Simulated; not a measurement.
# Bilayer ZrHCl: surface electronic structure, part 2 of 3

Aim: the bands that angle-resolved photoemission would see on bilayer ZrHCl, and the vacuum level.

DFT, r2SCAN, plane-wave PAW, default files, scalar-relativistic (the session's first sound run).

So far, work function, upper face (eV): step 3 (relaxation) 3.94.

## (4) Bands by layer

The main run: bands along the zone's path, each state's share in the top and middle regions, the DOS and the planar potential.

input.yaml

```yaml
crystal:
  lattice:
    - [3.3252444008, 3.0e-10, 0.0]
    - [-1.6626222007, 2.8797461248, 0.0]
    - [0.0, 0.0, 31.5110890934]
  atoms:
    - { symbol: Cl, position: [0.6666666667, 0.3333333333, 0.7546614336] }
    - { symbol: Zr, position: [0.3333333333, 0.6666666667, 0.698581805] }
    - { symbol: H, position: [0.6666666667, 0.3333333333, 0.6693345811] }
    - { symbol: H, position: [0.3333333333, 0.6666666667, 0.6337021185] }
    - { symbol: Zr, position: [0.6666666667, 0.3333333333, 0.6044117061] }
    - { symbol: Cl, position: [0.3333333333, 0.6666666667, 0.5484566576] }
    - { symbol: Cl, position: [0.6666666667, 0.3333333333, 0.4515433424] }
    - { symbol: Zr, position: [0.3333333333, 0.6666666667, 0.3955882939] }
    - { symbol: H, position: [0.6666666667, 0.3333333333, 0.3662978815] }
    - { symbol: H, position: [0.3333333333, 0.6666666667, 0.3306654189] }
    - { symbol: Zr, position: [0.6666666667, 0.3333333333, 0.301418195] }
    - { symbol: Cl, position: [0.3333333333, 0.6666666667, 0.2453385664] }
kpoints:
  mp_grid: { grid: [12, 12, 1] }
scf:
  occupations: { method: fermi_dirac, width: 0.05 }
  n_extra_bands: 11
hamiltonian:
  xc: r2scan
  pseudopotentials: { kind: paw }
output:
  forces: true
  write_potential: true
  volumetric_format: []
  efg: { contact_densities: true }
  dos:
    projected: true
    de: 0.05
    e_range: [-30, 12]
    method: { smearing: { sigma: 0.15, scheme: gaussian } }
  eigenstates:
    kpoints:
      - [0.33333333, 0.33333333, 0.0]
      - [0.3125, 0.3125, 0.0]
      - [0.29166667, 0.29166667, 0.0]
      - [0.27083333, 0.27083333, 0.0]
      - [0.25, 0.25, 0.0]
      - [0.22916667, 0.22916667, 0.0]
      # [... 30 more points ...]
      - [0.375, 0.25, 0.0]
      - [0.35416667, 0.29166667, 0.0]
    e_range: [-8.0, 4.0]
    unfold:
      supercell_matrix: [[1, 0, 0], [0, 1, 0], [0, 0, 1]]
      layers:
        axis: 3
        edges: [0.118399, 0.316041, 0.429296, 0.570704, 0.683957, 0.8816]
```

Command:

```sh
$ dft run input.yaml --threads 4 --pin off --max-ram 12288MiB --backend cpu --events-out ev --progress --plain --runs-dir out
```

Wall time 19 s (4 threads of Intel Xeon Platinum 8488C (Sapphire Rapids), shared host); peak memory 1.5 GiB; 73 s of CPU time.

This step gave:

```
free energy                                    : -21192.6133 eV
energy at zero smearing                        : -21192.6011 eV
share of occupied states in no projected shell : 0.0062 of the occupied states in the window
DOS at the Fermi level                         : 2.894 states/eV/cell
```

A(k,E), total over k along the path and E. Zero: Fermi level.

Values in eV⁻¹, 12 rows by 16 columns, each cell a mean:
```
4.0 2.5 2.4 2.6 2.8 2.9 2.7 2.8 3.0 3.7 3.4 3.0 1.8 1.4 2.8 4.1
1.5 2.0 2.3 2.5 3.6 2.5 1.8 1.9 2.8 3.2 3.3 2.0 1.8 1.9 1.4 1.5
2.7 2.2 2.1 2.0 2.2 4.7 6.4 6.0 3.9 2.1 0.6 0.4 0.3 0.6 1.6 2.7
0.8 1.6 2.0 2.1 2.8 2.2 1.2 1.5 2.5 1.4 0.8 0.8 0.9 1.5 1.7 0.8
0.7 0.9 1.5 2.3 2.2 1.8 1.8 1.8 2.0 2.9 2.8 2.2 2.0 1.4 0.9 0.7
1.6 1.4 1.1 0.6 0.4 0.3 0.3 0.3 0.3 0.5 1.0 1.5 1.6 1.6 1.5 1.6
0.2 0.2 0.3 0.3 0.3 0.3 0.4 0.4 0.3 0.3 0.3 0.3 0.3 0.3 0.3 0.2
0.2 0.3 0.3 0.5 0.8 1.4 2.0 1.8 1.1 0.6 0.4 0.4 0.3 0.3 0.3 0.2
0.6 0.8 1.7 3.7 5.5 7.6 8.1 8.1 6.7 5.2 3.9 2.4 1.9 1.2 0.7 0.6
4.3 5.0 5.6 4.6 4.7 2.9 2.0 2.1 3.9 3.9 4.4 5.7 6.2 6.6 5.3 4.3
6.5 5.9 4.8 4.7 2.6 1.4 1.2 1.3 1.8 3.7 3.8 3.4 3.7 4.2 6.1 6.6
5.8 5.3 4.2 2.1 1.9 1.7 1.4 1.5 1.9 2.0 2.9 3.3 2.9 3.1 4.3 5.6
```
Columns: k along the path (Å⁻¹) from 0 to 2.98; rows upwards: E (eV) from -7.7 to 2.34.

A(k,E), top over k along the path and E. Zero: Fermi level.

Values in eV⁻¹, 12 rows by 16 columns, each cell a mean:
```
0.76 0.48 0.44 0.50 0.56 0.57 0.50 0.54 0.59 0.76 0.67 0.54 0.29 0.26 0.53 0.77
0.30 0.37 0.41 0.45 0.69 0.50 0.37 0.39 0.56 0.60 0.56 0.29 0.26 0.29 0.26 0.29
0.57 0.43 0.38 0.37 0.42 0.94 1.29 1.21 0.77 0.40 0.11 0.06 0.06 0.10 0.31 0.55
0.15 0.33 0.41 0.42 0.55 0.43 0.23 0.29 0.48 0.28 0.16 0.16 0.17 0.29 0.35 0.16
0.10 0.14 0.26 0.43 0.41 0.35 0.34 0.34 0.38 0.56 0.53 0.42 0.38 0.26 0.13 0.10
0.19 0.20 0.17 0.11 0.07 0.07 0.07 0.07 0.07 0.09 0.18 0.26 0.26 0.24 0.21 0.19
0.04 0.04 0.05 0.05 0.06 0.07 0.09 0.08 0.07 0.06 0.06 0.05 0.05 0.05 0.04 0.04
0.05 0.05 0.06 0.10 0.16 0.29 0.43 0.37 0.22 0.13 0.09 0.08 0.07 0.06 0.05 0.05
0.11 0.14 0.32 0.75 1.17 1.74 1.87 1.87 1.50 1.11 0.84 0.55 0.44 0.26 0.14 0.11
0.78 0.95 1.16 1.01 1.07 0.64 0.42 0.47 0.87 0.86 0.87 1.10 1.21 1.35 1.07 0.79
1.42 1.30 1.09 1.13 0.62 0.32 0.25 0.27 0.40 0.90 0.89 0.71 0.73 0.81 1.25 1.43
1.15 1.05 0.82 0.42 0.38 0.36 0.30 0.32 0.38 0.40 0.64 0.73 0.61 0.67 0.89 1.12
```
Columns: k along the path (Å⁻¹) from 0 to 2.98; rows upwards: E (eV) from -7.7 to 2.34.

A(k,E), middle over k along the path and E. Zero: Fermi level.

Values in eV⁻¹, 12 rows by 16 columns, each cell a mean:
```
0.34 0.23 0.20 0.17 0.21 0.24 0.22 0.23 0.25 0.26 0.28 0.29 0.20 0.13 0.22 0.34
0.13 0.17 0.19 0.16 0.15 0.12 0.10 0.11 0.12 0.13 0.18 0.12 0.12 0.14 0.12 0.13
0.17 0.16 0.15 0.15 0.14 0.23 0.29 0.28 0.20 0.13 0.04 0.03 0.03 0.05 0.13 0.16
0.04 0.07 0.10 0.12 0.16 0.13 0.09 0.10 0.15 0.09 0.06 0.06 0.07 0.10 0.09 0.04
0.03 0.03 0.06 0.10 0.12 0.15 0.17 0.17 0.14 0.17 0.17 0.15 0.14 0.10 0.04 0.03
0.04 0.04 0.05 0.04 0.05 0.05 0.06 0.06 0.05 0.05 0.07 0.11 0.12 0.10 0.06 0.04
0.03 0.03 0.04 0.05 0.07 0.09 0.12 0.11 0.08 0.06 0.05 0.05 0.05 0.04 0.04 0.03
0.06 0.06 0.09 0.13 0.24 0.45 0.67 0.58 0.34 0.19 0.13 0.11 0.10 0.08 0.06 0.06
0.17 0.22 0.50 1.19 1.86 2.78 3.03 3.03 2.38 1.76 1.31 0.86 0.69 0.41 0.21 0.17
1.12 1.42 1.79 1.57 1.72 1.01 0.59 0.68 1.41 1.38 1.40 1.76 1.92 2.10 1.55 1.13
1.93 1.85 1.55 1.55 0.80 0.40 0.33 0.35 0.50 1.21 1.14 0.81 0.78 0.93 1.73 1.94
1.93 1.62 1.25 0.71 0.49 0.37 0.28 0.31 0.42 0.58 1.02 1.12 0.93 1.02 1.41 1.90
```
Columns: k along the path (Å⁻¹) from 0 to 2.98; rows upwards: E (eV) from -7.7 to 2.34.

Peaks of A(k,E) at the labelled points: for each region the eleven nearest the zero at most, each over 6 % of that point's highest, and the highest may be left out; weight and spread sum the levels within three half widths or 0.3 eV, so near peaks share levels. Peaks of the spectral function, the first 40 of 59 rows:

```csv
point,weight on,E (eV),A (1/eV),weight near the peak,rms spread of levels (eV)
K,total,-7.02,12.28,10,0.216
K,total,-6.48,6.853,9,0.294
K,total,-5.72,6.466,6,0.29
K,total,-1.98,3.305,2,0.003
K,total,0.1,3.646,3,0.261
K,total,0.68,3.502,4,0.305
K,total,2.24,9.09,6,0.062
K,top,-7,2.691,2.08,0.209
K,top,-6.48,1.522,2.334,0.295
K,top,-5.76,1.192,1.143,0.288
K,top,-1.98,0.387,0.227,0.003
K,top,0.1,0.773,0.632,0.258
K,top,0.68,0.707,0.834,0.305
K,top,2.24,1.722,1.136,0.061
K,middle,-7.06,3.789,3.29,0.22
K,middle,-6.5,1.974,3.012,0.299
K,middle,-5.68,1.674,1.005,0.065
K,middle,0.68,0.302,0.246,0.267
K,middle,2.24,0.739,0.495,0.07
Γ,total,-7.54,2.249,2,0.153
Γ,total,-6.18,2.183,2,0.234
Γ,total,-5.74,2.412,2,0.234
Γ,total,-4.66,14.55,10,0.103
Γ,total,-1.2,3.156,2,0.064
Γ,total,0.44,9.857,8,0.112
Γ,total,2.36,6.529,4,0.001
Γ,top,-7.52,0.477,0.408,0.152
Γ,top,-6.18,0.451,0.411,0.234
Γ,top,-5.74,0.51,0.411,0.234
Γ,top,-4.64,3.48,2.285,0.075
Γ,top,-1.22,0.601,0.377,0.064
Γ,top,0.46,2.003,1.622,0.111
Γ,top,2.36,1.204,0.735,0.001
Γ,middle,-6.18,0.603,0.505,0.234
Γ,middle,-5.72,0.646,0.505,0.234
Γ,middle,-4.68,5.471,3.736,0.095
Γ,middle,0.52,0.46,0.347,0.109
Γ,middle,2.36,0.536,0.329,0.001
M,total,-7.62,3.589,2,0.029
M,total,-6.72,5.308,4,0.14
```

The DOS has structure finer than the step of the table below, so its rows give means over 2 eV, whole bins alone (the curve runs from -30.0 to 2.12 eV). Peaks (eV: height): total -28.9: 37.7, -18.1: 14.8, -6.6: 10.7, -5.4: 13.5; Cl 3p -6.6: 6.58, -5.3: 9.84; Zr 4d -1.9: 5.86, -1.1: 5.46, 0.6: 5.80, 1.3: 5.42; H 1s -29.1: 0.535, -8.1: 1.47, -6.6: 1.66, -5.6: 2.00; Zr 5s -18.4: 0.569, -8.1: 0.761, -6.5: 0.275, -1.9: 0.554.

* holds the states left over by the projection beside any projected weight of its own. Table of DOS by E, zero at the Fermi level; means over each step; 7 of 8 lines; values in states/eV/cell:

```csv
E (eV),total,Cl 3p,Zr 4d,H 1s,Zr 5s,Zr 5p*,Cl 3s
-28,9.52,0.0417,0.0369,0.0419,0.0271,0,0.0191
-26,0,0,0,0,0,0,0
-24,0,0,0,0,0,0,0
-22,0,0,0,0,0,0,0
-20,7.0e-4,0,7.5e-6,0,1.0e-4,9.9e-6,5.8e-4
-18,4.00,0.0172,0.202,0.00267,0.181,0.0516,3.54
-16,0,0,0,0,0,0,0
-14,0,0,0,0,0,0,0
-12,0,0,0,0,0,0,0
-10,0.0868,0.0126,0.00146,0.0385,0.0286,0.00212,0.00353
-8,4.09,2.13,0.672,0.768,0.406,0.0776,0.0347
-6,10.2,7.01,1.62,1.21,0.127,0.164,0.0803
-4,1.60,1.16,0.250,0.171,0.00441,0.0156,0.00209
-2,2.52,0.156,2.04,0.0286,0.174,0.116,0.00717
0,3.61,0.231,3.16,0.0323,0.0651,0.118,0.00188
```

Simulated valence spectra by photon energy, shown to 13 eV, since a deeper line would dwarf them at some energies; the 100 % can be that line's tail at the edge; this run's widths, added to any smearing of the DOS itself: Gaussian 0.2 eV, Lorentzian 0.1 eV plus 0.08 an eV of depth. Table of intensity by binding energy, zero at the Fermi level; values in % of the maximum within 13 eV:

```csv
binding energy (eV),21.2 eV,100 eV,1486.7 eV,2984.3 eV,5950 eV
-1,1.28,0.755,2.21,2.98,4.11
0,16.8,2.95,18.8,19,18.1
1,61.3,9.39,66.9,66.5,63.5
2,44.7,9.21,50.7,52.7,55.2
3,5.10,3.90,6.43,7.52,9.14
4,11.7,11.3,12.8,13.8,15.3
5,80.0,82.1,79.8,78.9,76.9
6,84.2,85.1,86.1,87.7,90.9
7,71.6,70.4,72.4,75.0,80.6
8,30.8,25.0,33.2,38.9,51.2
9,8.56,7.22,11.4,16.1,25.5
10,2.97,3.02,5.81,8.72,13.6
11,1.60,1.98,4.89,7.93,12.8
12,-,1.65,5.02,8.59,14.3
```

Maxima picked by a test of local sharpness, so broad peaks and shoulders can be missing; peaks within 0.45 eV of a curve's cut are left out. Valence peaks, by row:

```csv
photon energy (eV),binding energy (eV),height (% of the maximum within 13 eV),main shell,its share (%)
21.2,6.6,77.18,Cl 3p,68.32
21.2,5.5,100,Cl 3p,70.6
21.2,1.85,52.19,Zr 4d,91.1
21.2,1,61.98,Zr 4d,93.68
21.2,0.15,23.9,Zr 4d,93.57
100,28.8,17.7,Zr 4p,94.4
100,18.1,37.33,Cl 3s,97.59
100,5.45,100,Cl 3p,95.91
100,1.9,10.22,Cl 3p,55.92
100,1.05,9.549,Cl 3p,47.81
1487,28.8,405.5,Zr 4p,99.48
1487,18.15,113.2,Cl 3s,92.14
1487,5.5,100,Cl 3p,71.57
1487,1.85,59.1,Zr 4d,84.85
1487,1,67.66,Zr 4d,90.57
2984,28.8,770.8,Zr 4p,99.57
2984,18.15,209.6,Cl 3s,92.88
2984,5.5,100,Cl 3p,68.27
2984,1.85,61.38,Zr 4d,76.5
2984,1,67.25,Zr 4d,85.35
5950,28.8,1278,Zr 4p,99.56
5950,18.15,382.7,Cl 3s,93.54
5950,6.55,86.38,Cl 3p,53.97
5950,5.6,100,Cl 3p,62
5950,1.85,64.58,Zr 4d,59.09
5950,1,64.11,Zr 4d,72.76
```

The planar mean, electrostatic potential oscillates, so the rows of the table below give means over windows of 2.36 Å about each position, cut where the curve ends. Its maxima inside the range that stand out by 2 % of the span (Å: eV): 8.5: -4.87, 11.0: 0.0763, 13.4: -5.02, 15.8: 3.47, 18.1: -5.02, 20.5: 0.0763, 23.0: -4.87. Its minima: 7.7: -9.33, 9.5: -17.5, 12.5: -17.6, 14.2: -9.38, 17.3: -9.38, 19.0: -17.6, 22.1: -17.5, 23.8: -9.33.

From the Fermi level. Planar mean, electrostatic potential against z; means over each step:

```csv
z (Å),"planar mean, electrostatic potential (eV)"
1.18,3.94
3.54,3.94
5.90,3.30
8.26,-8.54
10.62,-6.79
12.98,-10.9
15.34,-0.330
17.70,-7.80
20.06,-7.21
22.42,-10.9
24.78,-0.505
27.14,3.94
29.50,3.94
```

The intensity has structure finer than the step of the table below, so its rows give means over 2 eV, whole bins alone (the curve runs from -30.0 to 1.43 eV). Peaks (eV: height): Cl K-beta -5.6: 99.9; Cl K-beta, E along x -5.4: 104; Cl K-beta, E along y -5.4: 104; Cl K-beta, E along z -5.9: 108; Cl L2,3 -18.2: 99.7.

Shapes are the site's partial DOS without matrix elements, which overweights lines from ligand s bands. The intensity by emission energy less the core level's binding energy, zero at the Fermi level; means over each step; values in % of the unpolarised maximum:

```csv
emission energy less the core level's binding energy (eV),Cl K-beta,"Cl K-beta, E along x","Cl K-beta, E along y","Cl K-beta, E along z","Cl L2,3",Zr L-beta2
-28,0.469,0.426,0.426,0.554,1.07,1.07
-26,0.275,0.262,0.262,0.302,1.16,0.803
-24,0.256,0.250,0.250,0.270,1.96,0.846
-22,0.303,0.297,0.297,0.313,4.54,1.23
-20,0.420,0.414,0.414,0.432,20.7,2.59
-18,0.638,0.621,0.621,0.671,74.3,4.81
-16,0.757,0.745,0.745,0.780,15.2,3.02
-14,1.16,1.15,1.15,1.19,3.88,2.67
-12,2.18,2.15,2.15,2.25,1.77,4.01
-10,6.16,5.95,5.95,6.58,1.25,9.34
-8,37.5,37.8,37.8,37.0,1.86,31.4
-6,89.4,86.8,86.8,94.7,2.88,52.5
-4,32.1,35.8,35.8,24.8,0.627,35.5
-2,6.88,5.94,5.94,8.77,0.542,74.7
0,3.12,2.75,2.75,3.80,0.263,57.9
```

Sums over each group's atoms; left-over states aren't shared out by site. Site centres, by row:

```csv
group,element,shell,occupied states,centre of occupied part (eV),centre up to the window's top (eV)
layer 1,Cl,3s,1.851,-17.83,-17.73
layer 1,Cl,3p,5.309,-6.134,-5.881
layer 2,Zr,5s,0.5023,-8.965,-8.592
layer 2,Zr,4p,5.865,-28.79,-28.79
layer 2,Zr,4d,3.068,-4.078,-1.962
layer 3,H,1s,1.167,-7.439,-7.302
other layers,H,1s,3.502,-7.436,-7.298
other layers,Zr,5s,1.508,-8.971,-8.586
other layers,Zr,4p,17.6,-28.79,-28.79
other layers,Zr,4d,9.21,-4.079,-1.959
other layers,Cl,3s,5.554,-17.83,-17.72
other layers,Cl,3p,15.92,-6.155,-5.906
```

Recipe: projected DOS times atomic cross section and asymmetry factor (unpolarised light, 90° from the beam), occupied states only, Fermi edge at 77 K, a Lorentzian width of 0.1 eV growing by 0.08 eV per eV of binding energy, and a resolution of 0.2 eV. Each atom is damped by exp[−depth/(λ cos θ)], θ = 60° from the normal, λ from the universal curve. Curves are cut 10 eV under the photon energy, above any shell that the free atom's threshold puts out of reach, or at the lower edge of the window: 11.2 eV at 21.2 eV, 30 eV at 100 eV, 30 eV at 1486.7 eV, 30 eV at 2984.3 eV and 30 eV at 5950 eV. A star in tables and legends marks shells that hold the states left over by the projection (0.6 % of the filled ones), a stand-in for orbitals that the files don't project on. Matrix elements of the solid and inelastic losses aren't modelled, nor non-dipole terms, which matter above 3 keV.

Share of each shell in the spectrum's area (%), by photon energy:

```csv
shell,21.2 eV,100 eV,1486.7 eV,2984.3 eV,5950 eV
Cl 3s,0.0,21.4,15.1,16.6,19.0
Cl 3p,52.6,63.5,11.6,6.5,3.8
Zr 5s,0.0,0.4,0.7,1.1,1.7
Zr 4p,0.0,10.6,62.8,70.4,72.7
Zr 4d,40.6,2.9,9.6,5.3,2.7
H 1s,6.7,1.1,0.0,0.0,0.0
```

Regions along c: top from 21.6 to 27.8 Å, middle from 13.5 to 18.0 Å.

States with weight above 0.08 nearest the zero at K of the zone, within the window kept, -8.0 to 2.4 eV (levels that the program groups as degenerate share a row):

```csv
E (eV),"weight, total","weight, top","weight, middle"
-1.99,1.00,0.11,0.01
-1.98,1.00,0.11,0.01
0.08,1.00,0.20,0.04
0.10,1.00,0.23,0.03
0.64,1.00,0.20,0.10
0.75,1.00,0.20,0.08
2.18,1.00,0.19,0.12
2.23,2.00,0.39,0.13
2.25,2.00,0.37,0.14
2.38,1.00,0.18,0.10
```

States with weight above 0.08 nearest the zero at Γ of the zone, within the window kept, -8.0 to 2.4 eV (levels that the program groups as degenerate share a row):

```csv
E (eV),"weight, total","weight, top","weight, middle"
-4.63,2.00,0.33,1.11
-4.34,1.00,0.13,0.28
-1.28,1.00,0.19,0.08
-1.15,1.00,0.18,0.11
0.32,2.00,0.37,0.07
0.33,2.00,0.41,0.06
0.54,2.00,0.44,0.10
0.56,2.00,0.40,0.11
2.36,2.00,0.37,0.16
2.36,2.00,0.36,0.17
```

States with weight above 0.08 nearest the zero at M of the zone, within the window kept, -8.0 to 2.4 eV (levels that the program groups as degenerate share a row):

```csv
E (eV),"weight, total","weight, top","weight, middle"
-5.29,1.00,0.45,0.07
-5.29,1.00,0.48,0.02
-5.24,1.00,0.04,0.78
-2.00,1.00,0.15,0.06
-1.96,1.00,0.16,0.06
-1.13,1.00,0.21,0.07
-1.08,1.00,0.20,0.07
1.33,1.00,0.13,0.06
1.36,1.00,0.14,0.05
2.39,1.00,0.12,0.21
```

The largest force component on a free atom is 0.040 eV/Å, a little over the usual target of 0.03 eV/Å. At the Fermi level the DOS is 2.89 states/eV a cell, and on the broadened curves Zr 4d holds 89 % of the total there.

## (5) With spin–orbit coupling

This step: DFT, r2SCAN, plane-wave PAW, default files, with spin-orbit coupling.

Spin–orbit coupling splits and shifts levels of heavy atoms, so the bands are solved again with spinors.

input.yaml

```yaml
crystal:
  lattice:
    - [3.3252444008, 3.0e-10, 0.0]
    - [-1.6626222007, 2.8797461248, 0.0]
    - [0.0, 0.0, 31.5110890934]
  atoms:
    - { symbol: Cl, position: [0.6666666667, 0.3333333333, 0.7546614336] }
    - { symbol: Zr, position: [0.3333333333, 0.6666666667, 0.698581805] }
    - { symbol: H, position: [0.6666666667, 0.3333333333, 0.6693345811] }
    - { symbol: H, position: [0.3333333333, 0.6666666667, 0.6337021185] }
    - { symbol: Zr, position: [0.6666666667, 0.3333333333, 0.6044117061] }
    - { symbol: Cl, position: [0.3333333333, 0.6666666667, 0.5484566576] }
    - { symbol: Cl, position: [0.6666666667, 0.3333333333, 0.4515433424] }
    - { symbol: Zr, position: [0.3333333333, 0.6666666667, 0.3955882939] }
    - { symbol: H, position: [0.6666666667, 0.3333333333, 0.3662978815] }
    - { symbol: H, position: [0.3333333333, 0.6666666667, 0.3306654189] }
    - { symbol: Zr, position: [0.6666666667, 0.3333333333, 0.301418195] }
    - { symbol: Cl, position: [0.3333333333, 0.6666666667, 0.2453385664] }
kpoints:
  mp_grid: { grid: [12, 12, 1] }
  band_path:
    path:
      - [0.3333333333333, 0.3333333333333, 0.0]
      - [0.0, 0.0, 0.0]
      - [0.5, 0.0, 0.0]
      - [0.3333333333333, 0.3333333333333, 0.0]
    npoints: 20
scf:
  occupations: { method: fermi_dirac, width: 0.05 }
  n_extra_bands: 22
hamiltonian:
  xc: r2scan
  pseudopotentials: { kind: paw_fr }
output:
  forces: true
  write_potential: true
  volumetric_format: []
  fatbands: true
magnetization:
  noncollinear: true
  spin_orbit: true
```

The job ended after 4 min (4 threads; peak memory 4 GiB; 16 min of CPU time).

Numbers from this step:

```
free energy             : -21171.0984 eV
energy at zero smearing : -21171.0862 eV
smearing term TS        : 0.02443 eV
```

(Continued in part 3 of 3.)

[Logs are printed without paths, hosts, clocks, repeated set-up lines and the standing remarks that a program may print on its own settings, such as how far it seeks lower states.]

[Hosts, paths, dates, database ids (printed as entryN), source tags and the programs' standing remarks are cut or masked in the printed files.]

[Maps of the electrostatic potential energy from the program leave out the sawtooth potential of an applied field or a dipole correction, so their vacuum need not be flat; work functions include it.]
